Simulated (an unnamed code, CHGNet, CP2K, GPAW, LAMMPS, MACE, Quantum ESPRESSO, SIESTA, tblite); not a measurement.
**Other levels on amorphous Ge (61 atoms)**

Density of this cell: 6.09 g/cm³. The cell holds 61 atoms: 61 Ge. Its edges and angles: a = 10.650 Å, b = 10.650 Å, c = 10.650 Å, α = 90.0°, β = 90.0°, γ = 90.0°. 61 atoms (61 Ge) placed at random at 6.09 g/cm³, melted at 3500 K for 10 ps at fixed volume with the Tersoff potential (Tersoff, Phys. Rev. B 39, 5566 (1989)). Quenched from 3500 K to 100 K at 5 K/ps and fixed volume, held 5 ps, then minimised at fixed cell.

Geometry: as built.

The reference, a calculation:

```
method                 : Kohn-Sham DFT, PBE, SSSP efficiency 1.3.0 pseudopotentials, plane waves (Quantum ESPRESSO 7.5); sssp-pbe-1.3.0-efficiency, cutoffs 45/360 Ry, Γ point
r.m.s. force component : 0.2801 eV/Å
longest force          : 0.9141 eV/Å
pressure               : 9.332 GPa
time                   : 2.7 min on 4 MPI ranks of Arm Neoverse V1, shared host
CPU time               : 11 min
```

Runs, in no order:
A. tblite GFN1-xTB: GFN1-xTB tight binding, diagonalisation
B. SIESTA PBE, TZP, shift 0.01 Ry, mesh 300 Ry: Kohn-Sham DFT, PBE, PseudoDojo 0.4.1 norm-conserving pseudopotentials (converted to PSML), numerical atomic orbitals (TZP), diagonalisation
C. CP2K PBE, SZV-MOLOPT-SR, 350/50 Ry, diagonalisation: Kohn-Sham DFT, PBE, GTH-PBE pseudopotentials, Gaussian and plane waves, SZV-MOLOPT-SR-GTH, diagonalisation
D. GPAW LDA, LCAO dzp, h 0.2 Å: Kohn-Sham DFT, LDA, PAW, atomic orbitals (dzp)

**Question.** Rank the runs by how far their forces lie from the reference's, least first.

D, B, A, C.

| run | Δ force, r.m.s. (meV/Å) | share of r.m.s. force (%) |
| --- | --- | --- |
| D. GPAW LDA, LCAO dzp, h 0.2 Å | 24.6 | 8.79 |
| B. SIESTA PBE, TZP, shift 0.01 Ry, mesh 300 Ry | 81.3 | 29.0 |
| A. tblite GFN1-xTB | 191 | 68.3 |
| C. CP2K PBE, SZV-MOLOPT-SR, 350/50 Ry, diagonalisation | 389 | 139 |

Periodic xTB results under one method name differ between programs and library versions. The network of bonds at the start is that of the classical potential that made the cell, and needn't be the one that DFT or experiment would give. The electronic-structure runs sample only Γ, in a cell whose shortest periodic width is 11 Å, which is coarse for a cell with partly filled levels.

[Logs are printed without paths, hosts, clocks, repeated set-up lines and the standing remarks that a program may print on its own settings, such as how far it seeks lower states.]

[Hosts, paths, dates, database ids (printed as entryN), source tags and the programs' standing remarks are cut or masked in the printed files.]
